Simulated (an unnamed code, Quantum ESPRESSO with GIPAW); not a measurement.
# 31P and 27Al NMR of AlPO4 (Berlinite), calculated, part 2 of 2

Aim: the magnetic shielding of every site in AlPO4 (Berlinite).

Solid-state NMR of this phase has given these values. 31P isotropic shift -24 ppm, in “Formation of Geopolymers Using Sodium Silicate Solution and Aluminum Orthophosphate” (2020; PMC7560488). Shifts are on the scales named with the reference lines below. The 27Al shift is 45 ppm against aqueous Al3+, in “On the use of atomistic simulations to aid bulk metallic glasses structural elucidation with solid-state NMR” (2017; PMC5571217), quoting earlier work.

Quantum ESPRESSO with GIPAW; PBEsol.

So far. Step 2 (Ground state): It converged in 32 cycles to an estimated accuracy of 1e-10 Ry, on 8 irreducible k-points.

### 3. Shieldings

Level of this step: DFT, PBEsol, plane-wave PAW (pslibrary 1.0.0 recipes), scalar-relativistic, GIPAW shieldings (Quantum ESPRESSO with GIPAW).

A uniform field breaks periodicity, so gipaw.x applies it as a wave of small q and takes the limit. It solves for the first-order states, builds the induced current and gets the field at each nucleus by Biot–Savart; the PAW spheres add what the smooth waves miss near the nuclei. pawproj makes the reconstruction use the PAW data sets' own projectors.

Contents of nmr.in:

```
&inputgipaw
  job = 'nmr'
  prefix = 'x'
  tmp_dir = './tmp/'
  restart_mode = 'from_scratch'
  verbosity = 'low'
  q_gipaw = 0.01
  spline_ps = .true.
  conv_threshold = 1.0d-14
  use_nmr_macroscopic_shape = .false.
  pawproj(1) = .true.
  pawproj(2) = .true.
  pawproj(3) = .true.
/
```

Run with:

```bash
> mpirun -np 8 gipaw.x -in nmr.in > nmr.out
```

Log:

```text
[banner, memory and clock lines left out]
[a note of our patched build left out]

     Parallelizing q-star over 1 images

     IMPORTANT: XC functional enforced from input :
     Exchange-correlation= PBESOL
                           (   1   4  10   8   0   0   0)
     Any further DFT definition will be discarded
     Please, verify this is what you really want

     Check: negative core charge=   -0.000003
[...]
WARNING: some symmetry operations do not permute x, y and z, so the susceptibility and the shape term are
     wrong: all shieldings move alike (in wurtzite BN nosym gave 13 and 6 ppm more at 3 and 6 points an axis).
     Run pw.x with nosym, and raise the mesh until the susceptibility stays

     alpha_pv=     40.7353 eV

     spline_ps is .false., expect some extrapolation errors

     q-space interpolation up to    66.00 Rydberg

     GIPAW job: nmr
     NMR macroscopic correction: no
[...]
Computing the magnetic susceptibility     isolve=0    ethr=  0.1000E-13
     Starting from scratch
     k-point #    1 of     8      pool #  1
[...]
End of magnetic susceptibility calculation

     f-sum rule (1st term):
           -90.7878          0.0000          0.0000
            -0.0000        -90.7878          0.0000
             0.0000          0.0000        -90.7926

     f-sum rule (2nd term):
            -2.2034          0.0000          0.0000
             0.0000         -2.2034          0.0000
             0.0000          0.0000         -2.1980

     f-sum rule (should be   -92.9856):
           -92.9912          0.0000          0.0000
            -0.0000        -92.9912          0.0000
             0.0000          0.0000        -92.9906

[... susceptibilities left out ...]
     Contributions to the NMR chemical shifts: -------------------------------

     Macroscopic shape contribution in ppm:                    0.00
             0.0000          0.0000          0.0000
             0.0000          0.0000          0.0000
             0.0000          0.0000          0.0000

     Core contribution in ppm:

     Atom  1  P   pos: (  0.266550  0.461678  0.000000)  core sigma:         907.87
     Atom  2  P   pos: ( -0.233450  0.404347  0.738285)  core sigma:         907.87
     Atom  3  P   pos: (  0.466900  0.000000  1.476570)  core sigma:         907.87
     Atom  4  Al  pos: (  0.266770  0.462059  1.107427)  core sigma:         765.91
     Atom  5  Al  pos: ( -0.233230  0.403966  1.845712)  core sigma:         765.91
     Atom  6  Al  pos: (  0.466460  0.000000  0.369143)  core sigma:         765.91
     Atom  7  O   pos: ( -0.213215  0.643102  1.588383)  core sigma:         270.50
     Atom  8  O   pos: (  0.549665  0.506201  2.103042)  core sigma:         270.50
     Atom  9  O   pos: (  0.163550  0.729124  0.111813)  core sigma:         270.50
     Atom 10  O   pos: (  0.663550  0.136901  0.626472)  core sigma:         270.50
     Atom 11  O   pos: (  0.049665  0.359825  0.850098)  core sigma:         270.50
     Atom 12  O   pos: (  0.286785  0.222924  1.364757)  core sigma:         270.50
     Atom 13  O   pos: ( -0.229565  0.613259  0.511166)  core sigma:         270.50
     Atom 14  O   pos: (  0.583685  0.505438  0.965404)  core sigma:         270.50
     Atom 15  O   pos: (  0.145880  0.758205  1.249451)  core sigma:         270.50
     Atom 16  O   pos: (  0.645880  0.107820  1.703689)  core sigma:         270.50
     Atom 17  O   pos: (  0.083685  0.360587  1.987736)  core sigma:         270.50
     Atom 18  O   pos: (  0.270435  0.252767  0.227119)  core sigma:         270.50

     Bare contribution in ppm:

     Atom  1  P   pos: (  0.266550  0.461678  0.000000)  bare sigma:         -40.16
[...]
Atom  2  P   pos: ( -0.233450  0.404347  0.738285)  bare sigma:         -40.16
[...]
Atom  3  P   pos: (  0.466900  0.000000  1.476570)  bare sigma:         -40.16
[...]
Atom  4  Al  pos: (  0.266770  0.462059  1.107427)  bare sigma:         -17.79
[...]
Atom  5  Al  pos: ( -0.233230  0.403966  1.845712)  bare sigma:         -17.79
[...]
Atom  6  Al  pos: (  0.466460  0.000000  0.369143)  bare sigma:         -17.79
[...]
Atom  7  O   pos: ( -0.213215  0.643102  1.588383)  bare sigma:          52.83
[...]
Atom  8  O   pos: (  0.549665  0.506201  2.103042)  bare sigma:          52.83
[...]
Atom  9  O   pos: (  0.163550  0.729124  0.111813)  bare sigma:          52.83
[...]
Atom 10  O   pos: (  0.663550  0.136901  0.626472)  bare sigma:          52.83
[...]
Atom 11  O   pos: (  0.049665  0.359825  0.850098)  bare sigma:          52.83
[...]
Atom 12  O   pos: (  0.286785  0.222924  1.364757)  bare sigma:          52.83
[...]
Atom 13  O   pos: ( -0.229565  0.613259  0.511166)  bare sigma:          52.37
[...]
Atom 14  O   pos: (  0.583685  0.505438  0.965404)  bare sigma:          52.37
[...]
Atom 15  O   pos: (  0.145880  0.758205  1.249451)  bare sigma:          52.37
[...]
Atom  7  O   pos: ( -0.213215  0.643102  1.588383)  para_oo sigma:          -3.30
[...]
Atom  8  O   pos: (  0.549665  0.506201  2.103042)  para_oo sigma:          -3.30
[...]
Atom  9  O   pos: (  0.163550  0.729124  0.111813)  para_oo sigma:          -3.30
[...]
Atom 10  O   pos: (  0.663550  0.136901  0.626472)  para_oo sigma:          -3.30
[...]
Atom 11  O   pos: (  0.049665  0.359825  0.850098)  para_oo sigma:          -3.30
[...]
Atom 12  O   pos: (  0.286785  0.222924  1.364757)  para_oo sigma:          -3.30
[...]
Atom 13  O   pos: ( -0.229565  0.613259  0.511166)  para_oo sigma:          -3.24
[...]
Atom 14  O   pos: (  0.583685  0.505438  0.965404)  para_oo sigma:          -3.24
[...]
Atom 15  O   pos: (  0.145880  0.758205  1.249451)  para_oo sigma:          -3.24
[...]
Atom 16  O   pos: (  0.645880  0.107820  1.703689)  para_oo sigma:          -3.24
[...]
Atom 17  O   pos: (  0.083685  0.360587  1.987736)  para_oo sigma:          -3.24
[...]
Atom 18  O   pos: (  0.270435  0.252767  0.227119)  para_oo sigma:          -3.24
[...]
Paramagnetic US L_R Q_R contribution in ppm:

     Atom  1  P   pos: (  0.266550  0.461678  0.000000)  para_lq sigma:          24.41
[...]
Atom  2  P   pos: ( -0.233450  0.404347  0.738285)  para_lq sigma:          24.41
[...]
Atom  3  P   pos: (  0.466900  0.000000  1.476570)  para_lq sigma:          24.41
[...]
Atom  4  Al  pos: (  0.266770  0.462059  1.107427)  para_lq sigma:          -1.25
[...]
Atom  5  Al  pos: ( -0.233230  0.403966  1.845712)  para_lq sigma:          -1.25
[...]
Atom  6  Al  pos: (  0.466460  0.000000  0.369143)  para_lq sigma:          -1.25
[...]
Atom  7  O   pos: ( -0.213215  0.643102  1.588383)  para_lq sigma:        -202.72
[...]
Atom  8  O   pos: (  0.549665  0.506201  2.103042)  para_lq sigma:        -202.72
[...]
Atom  9  O   pos: (  0.163550  0.729124  0.111813)  para_lq sigma:        -202.72
[...]
Atom 10  O   pos: (  0.663550  0.136901  0.626472)  para_lq sigma:        -202.72
[...]
Atom 11  O   pos: (  0.049665  0.359825  0.850098)  para_lq sigma:        -202.72
[...]
Atom 12  O   pos: (  0.286785  0.222924  1.364757)  para_lq sigma:        -202.72
[...]
Atom 13  O   pos: ( -0.229565  0.613259  0.511166)  para_lq sigma:        -202.96
[...]
Atom 14  O   pos: (  0.583685  0.505438  0.965404)  para_lq sigma:        -202.96
[...]
Atom 15  O   pos: (  0.145880  0.758205  1.249451)  para_lq sigma:        -202.96
[...]
Atom 16  O   pos: (  0.645880  0.107820  1.703689)  para_lq sigma:        -202.96
[...]
Atom 17  O   pos: (  0.083685  0.360587  1.987736)  para_lq sigma:        -202.96
[...]
Atom 18  O   pos: (  0.270435  0.252767  0.227119)  para_lq sigma:        -202.96
[...]
Total NMR chemical shifts in ppm: ---------------------------------------
     (adopting the Simpson convention for anisotropy and asymmetry)-----------

     Atom  1  P   pos: (  0.266550  0.461678  0.000000)  Total sigma:         305.58
           306.5919          1.4807         11.1853
             1.4807        308.3017         -6.4579
           -13.9447          8.0510        301.8377

     P       1    anisotropy:     -6.46    eta:    0.6620
[...]
Atom  2  P   pos: ( -0.233450  0.404347  0.738285)  Total sigma:         305.58
[... its tensor is left out ...]
     Atom  3  P   pos: (  0.466900  0.000000  1.476570)  Total sigma:         305.58
[... its tensor is left out ...]
     Atom  4  Al  pos: (  0.266770  0.462059  1.107427)  Total sigma:         507.05
           509.4686         -3.8784          3.8432
            -3.8784        504.9902         -2.2189
            -9.7546          5.6318        506.6843

     Al      4    anisotropy:      9.58    eta:    0.3457
[...]
Atom  5  Al  pos: ( -0.233230  0.403966  1.845712)  Total sigma:         507.05
[... its tensor is left out ...]
     Atom  6  Al  pos: (  0.466460  0.000000  0.369143)  Total sigma:         507.05
[... its tensor is left out ...]
     Atom  7  O   pos: ( -0.213215  0.643102  1.588383)  Total sigma:         185.07
           179.1187         32.5395        -18.8913
            34.8054        201.4226        -25.9960
           -18.1803        -26.1439        174.6808

     O       7    anisotropy:     84.10    eta:    0.0804
[...]
Atom  8  O   pos: (  0.549665  0.506201  2.103042)  Total sigma:         185.07
[... its tensor is left out ...]
     Atom  9  O   pos: (  0.163550  0.729124  0.111813)  Total sigma:         185.07
[... its tensor is left out ...]
     Atom 10  O   pos: (  0.663550  0.136901  0.626472)  Total sigma:         185.07
[... its tensor is left out ...]
     Atom 11  O   pos: (  0.049665  0.359825  0.850098)  Total sigma:         185.07
[... its tensor is left out ...]
     Atom 12  O   pos: (  0.286785  0.222924  1.364757)  Total sigma:         185.07
[... its tensor is left out ...]
     Atom 13  O   pos: ( -0.229565  0.613259  0.511166)  Total sigma:         183.58
           158.9139          9.6471         -7.2381
             9.6786        195.0742        -40.0706
            -5.5108        -40.8906        196.7508

     O      13    anisotropy:     81.66    eta:    0.0953
[...]
Atom 14  O   pos: (  0.583685  0.505438  0.965404)  Total sigma:         183.58
[... its tensor is left out ...]
     Atom 15  O   pos: (  0.145880  0.758205  1.249451)  Total sigma:         183.58
[... its tensor is left out ...]
     Atom 16  O   pos: (  0.645880  0.107820  1.703689)  Total sigma:         183.58
[... its tensor is left out ...]
     Atom 17  O   pos: (  0.083685  0.360587  1.987736)  Total sigma:         183.58
[... its tensor is left out ...]
     Atom 18  O   pos: (  0.270435  0.252767  0.227119)  Total sigma:         183.58
[... its tensor is left out ...]
```

The f-sum rule is met to 0.0056 of 93.0 (0.006 %). Converged shieldings require that this miss be small, but a small miss does not prove them. gipaw.x warns that with these symmetry operations the susceptibility and the shape term are unreliable; the other terms are not touched.

From the symmetric part of each tensor, with principal values σ11 ≤ σ22 ≤ σ33: σ_iso is their mean, the span is σ33 − σ11 and the skew 3(σ_iso − σ22)/span. (gipaw.x prints an anisotropy in another convention.)

```csv
site,atom no.,atoms in cell,σ_iso (ppm),span (ppm),skew
P,1,3,305.6,7.9,-0.28
Al,4,3,507.0,10.7,0.59
O(1),7,6,185.1,86.3,0.90
O(2),13,6,183.6,84.3,0.88
```

The macroscopic shape term is switched off. For a spherical sample the valence susceptibility of this run would add about 7 ppm to every site, a rough estimate, since the susceptibility converges slowly and lacks part of the PAW terms, above all in hexagonal and trigonal cells. Differences within the crystal don't depend on it, but shieldings of different compounds can't be compared to better than a few ppm without it.

In this run the largest span is that of O(1) (site symmetry 1), with principal values 154.8, 159.3 and 241.1 ppm.

27Al and 17O also have a quadrupolar coupling here. It is not given: on PAW files the efg job of this gipaw.x leaves out the augmentation charge of neighbouring atoms and can miss by tens of per cent.

### 4. NMR parameters by site

Spectra are read against a reference compound, and shifts rise as shieldings fall. A slope other than one corrects for the functional's tendency to overstate or understate differences of shielding.

Reference lines, from the same functional and files: 31P: δ = (270.1 − σ) / 1.149, zero at H3PO4 85%, fitted to 4 measured values, from BPO4, CsH2PO4, Li3PO4 and NH4H2PO4, with a scatter of 0.92 ppm r.m.s. (this compound left out), on σ without the shape term. Kinds of site that fitted badly were split off after the misses were seen, so the scatter is that of the points kept.

Covalently bonded atoms count as neighbours within 1.18 times the sum of their radii. Otherwise a cation's neighbours lie within 1.2 times its shortest bond (1.3 for large cations, each anion's radius taken off where they differ), and an anion's are the cations that count it.

```
site  atom no.  atoms in cell           surroundings     bonds (Å)  δ_iso (ppm)
   P         1              3           PO4, Q4(4Al)  1.52 to 1.53        -30.9
  Al         4              3                   AlO4  1.73 to 1.74            -
O(1)         7              6  bridging Al-O-P, 142°  1.52 to 1.74            -
O(2)        13              6  bridging Al-O-P, 143°  1.53 to 1.73            -
```

The 2 O sites spread over 1.5 ppm in shielding, from O(2) (least shielded) to O(1).

Simulated spectrum, 31P MAS at 12.5 kHz, 18.8 T (324.3 MHz), lines broadened by 1.2 ppm; rigid lattice, with dipolar and J couplings left out: a single narrow line at -30.9 ppm.

### 5. Against experiment

```csv
quantity,site,measured,calculated,difference
31P isotropic shift (ppm),P,-24,-30.9,-6.9
```

Without a fitted line the measured shift still tests the calculation: for an exact theory σ + δ is one number for all compounds of a nucleus, up to the shape term, which is left out of σ and differs by some ppm between compounds.

| nucleus, site | σ_iso (ppm) | measured δ (ppm) | σ + δ (ppm) | σ + δ of other compounds, same level |
| --- | --- | --- | --- | --- |
| 27Al, Al | 507.0 | 45 | 552.0 | Al2O3 544.9 |

### 6. Results

- 31P shift: -30.9 ppm
- 27Al shielding without shape term: 507.0 ppm
- 17O shielding without shape term: 183.6, 185.1 ppm

In words: 31P has one site (PO4, Q4(4Al)), with isotropic shift -30.9 ppm. For 27Al, σ + δ is 552.0 ppm here and 544.9 ppm in Al2O3: with that reference and slope one the shift would be off by -7.1 ppm. Verdict on the shifts: 31P poor, missed by 6.9 ppm at most, 7.5 times the scatter of its line. No sound run at another cutoff or mesh is at hand, so convergence rests on the f-sum rule and on experience with these files. This build of gipaw.x prints that it is not audited and that its numbers are no references by themselves. It also reports spline_ps as false although the input sets it; why was not traced.

[Banner, clock, file and message-heading lines were taken out of the pw.x and gipaw.x logs.]

[Logs are printed without paths, hosts, clocks, repeated set-up lines and the standing remarks that a program may print on its own settings, such as how far it seeks lower states.]

[Hosts, paths, dates, database ids (printed as entryN), source tags and the programs' standing remarks are cut or masked in the printed files.]

[Where no reference line passes its bar on scatter, no shift is given, so a measured shift of this compound may stand uncompared.]

[This study's Quantum ESPRESSO runs used a patched development version (8.0dev).]
